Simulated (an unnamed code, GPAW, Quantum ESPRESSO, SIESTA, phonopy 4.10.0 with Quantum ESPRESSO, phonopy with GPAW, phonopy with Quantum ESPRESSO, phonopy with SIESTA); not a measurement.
## InP (F-43m): frozen phonons in the unit cell

Is this structure of InP (F-43m) stable at the zone centre, and do the programs agree?

Main program and level: Quantum ESPRESSO 7.5; DFT LDA, scalar-relativistic, plane waves, JTH PAW pseudopotentials (first level).

The database entry behind the starting cell differs from later determinations by our own check (0.1 to 0.3 % short, probably kX units), so it need not match the best structure at ambient conditions.

### Step 1. Starting point

Symmetry: F-43m, No. 216, cubic system. The conventional cell has a = 5.861 Å, b = 5.861 Å, c = 5.861 Å, α = 90.00°, β = 90.00°, γ = 90.00°. Nearest to In lie 4 P at 2.54 Å. Nearest to P lie 4 In at 2.54 Å. Farther neighbours are not listed.

### Step 2. A probe with smearing

A cheap run with smearing and empty bands tells whether the crystal has a gap, which sets the smearing width and the k meshes later on.

This step: DFT LDA, scalar-relativistic, plane waves, PAW; PAW set soft_1 (unnamed code).

input.yaml

```yaml
crystal:
  lattice:
    - [0.0, 2.9305, 2.9305]
    - [2.9305, 0.0, 2.9305]
    - [2.9305, 2.9305, 0.0]
  atoms:
    - { symbol: In, position: [0.0, 0.0, 0.0] }
    - { symbol: P, position: [0.25, 0.25, 0.25] }
kpoints:
  mp_grid: { grid: [6, 6, 6] }
hamiltonian:
  xc: lda
  pseudopotentials: { kind: paw, paw: { folder: soft_1 }, xc_functional: pbe }
scf:
  occupations: { method: gaussian, width: 0.1 }
output:
  forces: true
  stress: true
  eigenvalues: true
```

Launch:

```console
$ dft run input.yaml --threads 4 --pin off --max-ram 9216MiB --backend cpu --events-out ev --progress --plain --runs-dir out
```

Numbers of over 12 decimals in the logs are rounded to 6 here.

Log:

```text
Engine: dft, x86_64-unknown-linux-gnu
Pseudopotentials: kind: paw
Pseudopotential: In, paw, valence charge 13, recommended cutoff 420 eV (normal), soft_1/In.paw
Pseudopotential: P, paw, valence charge 5, recommended cutoff 420 eV (normal), soft_1/P.paw
Functional definition: SPW92
  exchange = slater_x
  correlation = pw_c
Crystal: 2 atoms, lattice volume = 50.333 Å³
Basis set: ecut = 420 eV, 941 PW (Γ)
Bands: 13, of which v1, the nominal top of the filled ones, is band 9 counted from 1 (8 counted from 0)
Symmetry: 24 space group operations
Space group: F-43m (ITA 216), of the structure as read, at distance tolerance 3.7e-5 Å
k-points: 16 of 216 (time reversal used)
Non-local potential: In, projectors of the file, l = 0: 2, l = 1: 2, l = 2: 2, l = 3: 1
Non-local potential: P, projectors of the file, l = 0: 2, l = 1: 2, l = 2: 1
[...]
E_ewald      = -1220.708286
  E_core_change = 0.401886  (= ΣΔE_core)
  E_smearing   = -0.000003  (= −TS)
  E_closure    = -0.000000  (closes the sum)
  Σ components = -6183.586231   (vs F -6183.586231, Δ=0.00e0)
--- Forces (eV/Å), atoms counted from 1 ---
  atom   1  In     0.00000000    -0.00000000    -0.00000000
  atom   2  P     -0.00000000     0.00000000    -0.00000000
  max |Σ_I F_I| component: 4.86e-17 eV/Å
--- Stress (GPa, compression-positive) ---
       -1.215661       0.000000      -0.000000
       -0.000000      -1.215661       0.000000
       -0.000000       0.000000      -1.215661
  P = ⅓ Tr σ = -1.2157 GPa (-12.157 kbar)
--- Band table (eV; the first three rows and the last of 16) ---
  k-point 0: bands = [... 5 lower, -4.7765, 6.7819, 6.7819, 6.7819, 7.2580, 10.7346, 10.7346, 10.7346]
  k-point 1: bands = [... 5 lower, -4.4606, 4.5190, 6.4690, 6.4690, 8.4001, 11.1242, 11.1800, 11.1800]
  k-point 2: bands = [... 5 lower, -3.6414, 2.1225, 5.9882, 5.9882, 8.2403, 11.5299, 11.5299, 12.8738]
  k-point 15: bands = [... 5 lower, -2.2909, 1.0094, 3.9234, 3.9382, 9.9218, 10.2717, 13.4234, 13.6966]
[key lines of the parts left out:]
SCF converged after 7 iterations
Free energy (F): -6183.586231 eV
Fermi energy:    7.030662 eV
```

It took 1.9 s on 4 threads of Intel Xeon at 2.50GHz (Skylake/Cascade Lake), shared host; peak memory 0.31 GiB; 2.8 s of CPU time.

Worked out from the results:

```
pressure          : -1.216 GPa
volume per atom   : 25.17 Å³
gap on the k-mesh : 0.4761 eV
```

A gap of 0.48 eV opens on this mesh, so the crystal is taken as an insulator; the start stands at -1.2 GPa.

### Step 3. Relaxing the cell, Quantum ESPRESSO LDA

A level has its own equilibrium cell, which is sought here; levels that aren't relaxed below take the first one's cell. Plane waves with JTH PAW potentials: the basis doesn't move with the atoms and converges with the cutoff.

This step: DFT LDA, scalar-relativistic, plane waves, JTH PAW pseudopotentials (Quantum ESPRESSO 7.5).

relax.py

```python
import os
import numpy as np
from ase.io import read, write
from ase.calculators.espresso import Espresso, EspressoProfile
from ase.constraints import FixSymmetry
from ase.optimize import BFGS
from ase.filters import FrechetCellFilter

def calculator(label):
    return Espresso(profile=EspressoProfile(command='mpirun -n 4 pw.x -nk 4', pseudo_dir=os.path.abspath('pseudo')), directory=label,
                    pseudopotentials={'In': 'In.upf', 'P': 'P.upf'}, kpts=(10, 10, 10),
                    input_data=dict(ecutwfc=54.0, ecutrho=270.0, occupations='smearing', smearing='gaussian', degauss=0.002, conv_thr=1e-10,
                                    mixing_beta=0.7, electron_maxstep=200, tprnfor=True, tstress=True))

atoms = read('POSCAR')
atoms.set_constraint(FixSymmetry(atoms, symprec=1e-3))
atoms.calc = calculator('relax')
opt = BFGS(FrechetCellFilter(atoms), trajectory='relax.traj')
if not opt.run(fmax=0.002, steps=80):
    raise RuntimeError('relaxation not converged')
print('cell', atoms.cell.cellpar().round(4), 'volume per atom', round(atoms.get_volume() / len(atoms), 4))
```

POSCAR

```
In P 
 1.0000000000000000
     0.0000000000000000    2.9304999999999999    2.9304999999999999
     2.9304999999999999    0.0000000000000000    2.9304999999999999
     2.9304999999999999    2.9304999999999999    0.0000000000000000
 In  P  
   1   1
Direct
  0.0000000000000000  0.0000000000000000 -0.0000000000000000
  0.2500000000000000  0.2500000000000000  0.2500000000000000
```

Launch:

```console
$ python relax.py
```

Log:

```text
[clock times left out]
Step          Energy          fmax
BFGS:    0    -6172.020924        0.254592
BFGS:    1    -6172.022622        0.196834
BFGS:    2    -6172.023574        0.006091
BFGS:    3    -6172.023649        0.000158
cell [ 4.112  4.112  4.112 60.    60.    60.   ] volume per atom 24.5824
```

Step by step:

| step | energy less that of the first step (eV) | volume (Å³) |
| --- | --- | --- |
| 1 | 0.0000 | 50.33 |
| 2 | -0.0017 | 50.06 |
| 3 | -0.0026 | 49.14 |
| 4 | -0.0027 | 49.16 |

| conventional cell, symmetrised | before | after | change |
| --- | --- | --- | --- |
| a (Å) | 5.861 | 5.815 | -0.8 % |
| b (Å) | 5.861 | 5.815 | -0.8 % |
| c (Å) | 5.861 | 5.815 | -0.8 % |
| volume (Å³/atom) | 25.17 | 24.58 | -2.3 % |

Final coordinates:

```xyz
2
Lattice="0.0000 2.9076 2.9076 2.9076 0.0000 2.9076 2.9076 2.9076 0.0000" Properties=species:S:1:pos:R:3 pbc="T T T"
In    0.0000    0.0000    0.0000
P     1.4538    1.4538    1.4538
```

Numbers from this step:

```
volume per atom : 24.58 Å³
```

The cutoff is raised for this step, since the stress converges more slowly than the forces and a low one would shrink the cell.

### Step 4. Displaced cells, Quantum ESPRESSO LDA (own cell)

At the zone centre all cells move alike, so single atoms of the unit cell are moved, by 0.02 Å along the few directions that symmetry leaves unlike.

forces.py

```python
import os
import numpy as np
from ase.io import read, write
from ase.calculators.espresso import Espresso, EspressoProfile
from glob import glob

def calculator(label):
    return Espresso(profile=EspressoProfile(command='mpirun -n 4 pw.x -nk 4', pseudo_dir=os.path.abspath('pseudo')), directory=label,
                    pseudopotentials={'In': 'In.upf', 'P': 'P.upf'}, kpts=(10, 10, 10),
                    input_data=dict(ecutwfc=40.0, ecutrho=200.0, occupations='smearing', smearing='gaussian', degauss=0.002, conv_thr=1e-10,
                                    mixing_beta=0.7, electron_maxstep=200, tprnfor=True, tstress=False))

forces = []
for name in sorted(glob('POSCAR-*')):
    atoms = read(name, format='vasp')
    atoms.calc = calculator(name.replace('POSCAR', 'disp'))
    forces.append(atoms.get_forces())
    print(name, 'energy', round(atoms.get_potential_energy(), 6), 'eV  largest force', round(float(abs(forces[-1]).max()), 5), 'eV/A', flush=True)
np.save('forces.npy', np.array(forces))
```

POSCAR

```
In P 
 1.0000000000000000
     0.0000000000000000    2.9076441999999973    2.9076442000000005
     2.9076442000000005    0.0000000000000000    2.9076442000000005
     2.9076442000000005    2.9076441999999978    0.0000000000000000
 In  P  
   1   1
Direct
  0.0000000000000000  0.0000000000000000  0.0000000000000000
  0.2500000000000000  0.2500000000000000  0.2500000000000000
```

displace.py

```python
import phonopy
from phonopy.interface.calculator import read_crystal_structure, write_supercells_with_displacements

cell, info = read_crystal_structure('POSCAR', interface_mode='vasp')
ph = phonopy.Phonopy(cell, supercell_matrix=[1, 1, 1], primitive_matrix='P')
ph.generate_displacements(distance=0.02)
write_supercells_with_displacements('vasp', ph.supercell, ph.supercells_with_displacements)
ph.save('phonopy_disp.yaml')
print(len(ph.supercells_with_displacements), 'displaced supercells of', len(ph.supercell), 'atoms')
```

Launch:

```console
$ python displace.py
$ python forces.py
```

Log:

```text
POSCAR-001 energy -6171.995718 eV  largest force 0.1186 eV/A
POSCAR-002 energy -6171.995718 eV  largest force 0.1186 eV/A
```

The largest force component is 0.12 eV/Å. The forces are taken at 40 Ry, well under the cutoff of the relaxation, so they carry a larger basis error.

### Step 5. From forces to phonons, Quantum ESPRESSO LDA (own cell)

Forces over shifts give the constants, symmetry fills in the rest, and the drift of the forces is removed so that the acoustic modes vanish at Γ.

phonons.py

```python
import numpy as np
import phonopy

ph = phonopy.load('phonopy_disp.yaml', produce_fc=False, is_nac=False)
f = np.load('forces.npy')
ph.forces = f - f.mean(axis=1, keepdims=True)
ph.produce_force_constants()
ph.symmetrize_force_constants()
ph.run_qpoints([[0, 0, 0]])
print('THz', np.round(ph.qpoints.frequencies[0], 3))
ph.set_irreps([0, 0, 0], degeneracy_tolerance=0.05)
ph.show_irreps()
```

Launch:

```console
$ python phonons.py
```

Log:

```text
THz [-0.    -0.     0.     9.166  9.166  9.166]

-------------------------------
  Irreducible representations
-------------------------------
q-point: [0. 0. 0.]
Point group: -43m
Point group at q-point: -43m

Original rotation matrices:

     1         2         3         4         5         6
 --------  --------  --------  --------  --------  --------
  1  0  0   0  1  0   0  0  1  -1 -1 -1  -1 -1 -1   1  0  0
  0  1  0   0  0  1  -1 -1 -1   1  0  0   0  0  1  -1 -1 -1
  0  0  1  -1 -1 -1   1  0  0   0  1  0   0  1  0   0  0  1

     7         8         9        10        11        12
 --------  --------  --------  --------  --------  --------
  0  1  0   0  0  1  -1 -1 -1   1  0  0   0  1  0   0  0  1
  1  0  0   0  1  0   1  0  0   0  1  0   0  0  1  -1 -1 -1
 -1 -1 -1   1  0  0   0  0  1  -1 -1 -1   1  0  0   0  1  0

    13        14        15        16        17        18
 --------  --------  --------  --------  --------  --------
  1  0  0   0  1  0   0  0  1  -1 -1 -1   0  1  0   0  0  1
 -1 -1 -1   1  0  0   0  1  0   0  0  1  -1 -1 -1   1  0  0
  0  1  0   0  0  1  -1 -1 -1   1  0  0   0  0  1  -1 -1 -1

    19        20        21        22        23        24
 --------  --------  --------  --------  --------  --------
 -1 -1 -1   1  0  0   0  0  1  -1 -1 -1   1  0  0   0  1  0
  0  1  0   0  0  1   1  0  0   0  1  0   0  0  1  -1 -1 -1
  1  0  0   0  1  0   0  1  0   0  0  1  -1 -1 -1   1  0  0

Transformation matrix:

 0.000  0.500  0.500
-0.500 -0.500  0.000
 0.500  0.000  0.500

Rotation matrices after transformation matrix:

     E        S4        C2        S4        C2        sgd
 --------  --------  --------  --------  --------  --------
  1  0  0   0  1  0  -1  0  0   0 -1  0   1  0  0   0  1  0
  0  1  0  -1  0  0   0 -1  0   1  0  0   0 -1  0   1  0  0
  0  0  1   0  0 -1   0  0  1   0  0 -1   0  0 -1   0  0  1

    C2        sgd       C3        sgd       C3        S4
 --------  --------  --------  --------  --------  --------
 -1  0  0   0 -1  0   0  0  1   0  0 -1   0  0  1   0  0 -1
  0  1  0  -1  0  0   1  0  0   0  1  0  -1  0  0   0 -1  0
  0  0 -1   0  0  1   0  1  0  -1  0  0   0 -1  0   1  0  0

    C3        sgd       C3        S4        C3        S4
 --------  --------  --------  --------  --------  --------
  0  0 -1   0  0  1   0  0 -1   0  0  1   0  1  0  -1  0  0
  1  0  0   0  1  0  -1  0  0   0 -1  0   0  0  1   0  0 -1
  0 -1  0   1  0  0   0  1  0  -1  0  0   1  0  0   0  1  0

    C3        sgd       C3        sgd       C3        S4
 --------  --------  --------  --------  --------  --------
  0 -1  0   1  0  0   0 -1  0   1  0  0   0  1  0  -1  0  0
  0  0  1   0  0 -1   0  0 -1   0  0  1   0  0 -1   0  0  1
 -1  0  0   0 -1  0   1  0  0   0  1  0  -1  0  0   0 -1  0

Character table:

  1 (  -0.000): T2
    ( 3,   0.0) ( 1, 180.0) ( 1, 180.0) ( 1, 180.0) ( 1, 180.0) ( 1,   0.0)
    ( 1, 180.0) ( 1,   0.0) ( 0,   0.0) ( 1,   0.0) ( 0,   0.0) ( 1, 180.0)
    ( 0,   0.0) ( 1,   0.0) ( 0,   0.0) ( 1, 180.0) ( 0,   0.0) ( 1, 180.0)
    ( 0,   0.0) ( 1,   0.0) ( 0,   0.0) ( 1,   0.0) ( 0,   0.0) ( 1, 180.0)

  4 (   9.166): T2
    ( 3,   0.0) ( 1, 180.0) ( 1, 180.0) ( 1, 180.0) ( 1, 180.0) ( 1,   0.0)
    ( 1, 180.0) ( 1,   0.0) ( 0,   0.0) ( 1,   0.0) ( 0,   0.0) ( 1, 180.0)
    ( 0,   0.0) ( 1,   0.0) ( 0,   0.0) ( 1, 180.0) ( 0,   0.0) ( 1, 180.0)
    ( 0,   0.0) ( 1,   0.0) ( 0,   0.0) ( 1,   0.0) ( 0,   0.0) ( 1, 180.0)
```

Worked out from the results:

```yaml
highest_optical_zone_centre_mode_no_lo_to_term: 305.8 cm⁻¹
lowest_optical_zone_centre_mode: 305.8 cm⁻¹
```

No LO-TO term; unit eigenvectors of the mass-weighted matrix. The modes at Γ (shares of kinetic energy by element, %):

| mode | frequency (cm⁻¹) | symmetry | In % | P % |
| --- | --- | --- | --- | --- |
| 1 | 0.0 | T2 | 79 | 21 |
| 2 | 0.0 | T2 | 79 | 21 |
| 3 | 0.0 | T2 | 79 | 21 |
| 4 | 305.8 | T2 | 21 | 79 |
| 5 | 305.8 | T2 | 21 | 79 |
| 6 | 305.8 | T2 | 21 | 79 |

Displacements in mode 4 (305.8 cm⁻¹), the largest set to 1:
```
In1  0.00  0.00 -0.27
P2   0.00  0.00  1.00
```

The lowest optical mode at Γ lies at 306 cm⁻¹.

### Step 6. The level's own cell, GPAW LDA

A level has its own equilibrium cell, which is sought here; levels that aren't relaxed below take the first one's cell. Plane waves don't move with the atoms and converge with the cutoff; the PAW setups add fixed atomic parts.

This step: DFT LDA, scalar-relativistic, plane waves, GPAW PAW setups (GPAW 26.7.0).

relax.py

```python
import os
import numpy as np
from ase.io import read, write
from gpaw import GPAW, PW, FermiDirac
from ase.constraints import FixSymmetry
from ase.optimize import BFGS
from ase.filters import FrechetCellFilter

def calculator(label):
    return GPAW(mode=PW(650), xc='LDA', kpts={'size': (10, 10, 10), 'gamma': True}, occupations=FermiDirac(0.01),
                convergence={'forces': 1e-4, 'density': 1e-7}, maxiter=200, txt=label + '.txt')

atoms = read('POSCAR')
atoms.set_constraint(FixSymmetry(atoms, symprec=1e-3))
atoms.calc = calculator('relax')
opt = BFGS(FrechetCellFilter(atoms), trajectory='relax.traj')
if not opt.run(fmax=0.002, steps=80):
    raise RuntimeError('relaxation not converged')
print('cell', atoms.cell.cellpar().round(4), 'volume per atom', round(atoms.get_volume() / len(atoms), 4))
```

POSCAR is that of step 4.

Launch:

```console
$ mpirun -n 4 gpaw python relax.py
```

Log:

```text
[clock times left out]
Step          Energy          fmax
BFGS:    0       -9.916469        0.026026
BFGS:    1       -9.916499        0.019839
BFGS:    2       -9.916541        0.000033
cell [ 4.1152  4.1152  4.1152 60.     60.     60.    ] volume per atom 24.6401
cell [ 4.1152  4.1152  4.1152 60.     60.     60.    ] volume per atom 24.6401
cell [ 4.1152  4.1152  4.1152 60.     60.     60.    ] volume per atom 24.6401
cell [ 4.1152  4.1152  4.1152 60.     60.     60.    ] volume per atom 24.6401
```

Little changed from the start: no atom moved by 0.005 Å and no cell edge by 0.1 %.

Worked out from the results:

```
volume per atom : 24.64 Å³
```

Its volume is 0.2 % above that of the first level. The cutoff is raised for this step, since the stress converges more slowly than the forces and a low one would shrink the cell.

### Step 7. Displaced cells, GPAW LDA (own cell)

forces.py

```python
import os
import numpy as np
from ase.io import read, write
from gpaw import GPAW, PW, FermiDirac
from glob import glob
from ase.parallel import parprint, world

def calculator(label):
    return GPAW(mode=PW(600), xc='LDA', kpts={'size': (10, 10, 10), 'gamma': True}, occupations=FermiDirac(0.01),
                convergence={'forces': 1e-4, 'density': 1e-7}, maxiter=200, txt=label + '.txt')

forces = []
for name in sorted(glob('POSCAR-*')):
    atoms = read(name, format='vasp')
    atoms.calc = calculator(name.replace('POSCAR', 'disp'))
    forces.append(atoms.get_forces())
    parprint(name, 'energy', round(atoms.get_potential_energy(), 6), 'eV  largest force', round(float(abs(forces[-1]).max()), 5), 'eV/A', flush=True)
if world.rank == 0:
    np.save('forces.npy', np.array(forces))
```

POSCAR

```
In P 
 1.0000000000000000
     0.0000000000000000    2.9099187999999994    2.9099187999999989
     2.9099187999999998    0.0000000000000000    2.9099187999999994
     2.9099187999999998    2.9099187999999994    0.0000000000000000
 In  P  
   1   1
Direct
  0.0000000000000000  0.0000000000000000 -0.0000000000000000
  0.2500000000000000  0.2500000000000000  0.2500000000000000
```

displace.py is that of step 4.

Launch:

```console
$ python displace.py
$ mpirun -n 4 gpaw python forces.py
```

Log:

```text
POSCAR-001 energy -9.913985 eV  largest force 0.11756 eV/A
POSCAR-002 energy -9.913985 eV  largest force 0.11756 eV/A
```

Numbers from this step:

- net force left over, by displaced cell: 0, 0 eV/Å

The largest force component is 0.12 eV/Å.

(Part 1 of 2 ends here.)

[Host names and launcher messages were left out of these logs when they were recorded.]

[Logs are printed without paths, hosts, clocks, repeated set-up lines and the standing remarks that a program may print on its own settings, such as how far it seeks lower states.]

[Hosts, paths, dates, database ids (printed as entryN), source tags and the programs' standing remarks are cut or masked in the printed files.]
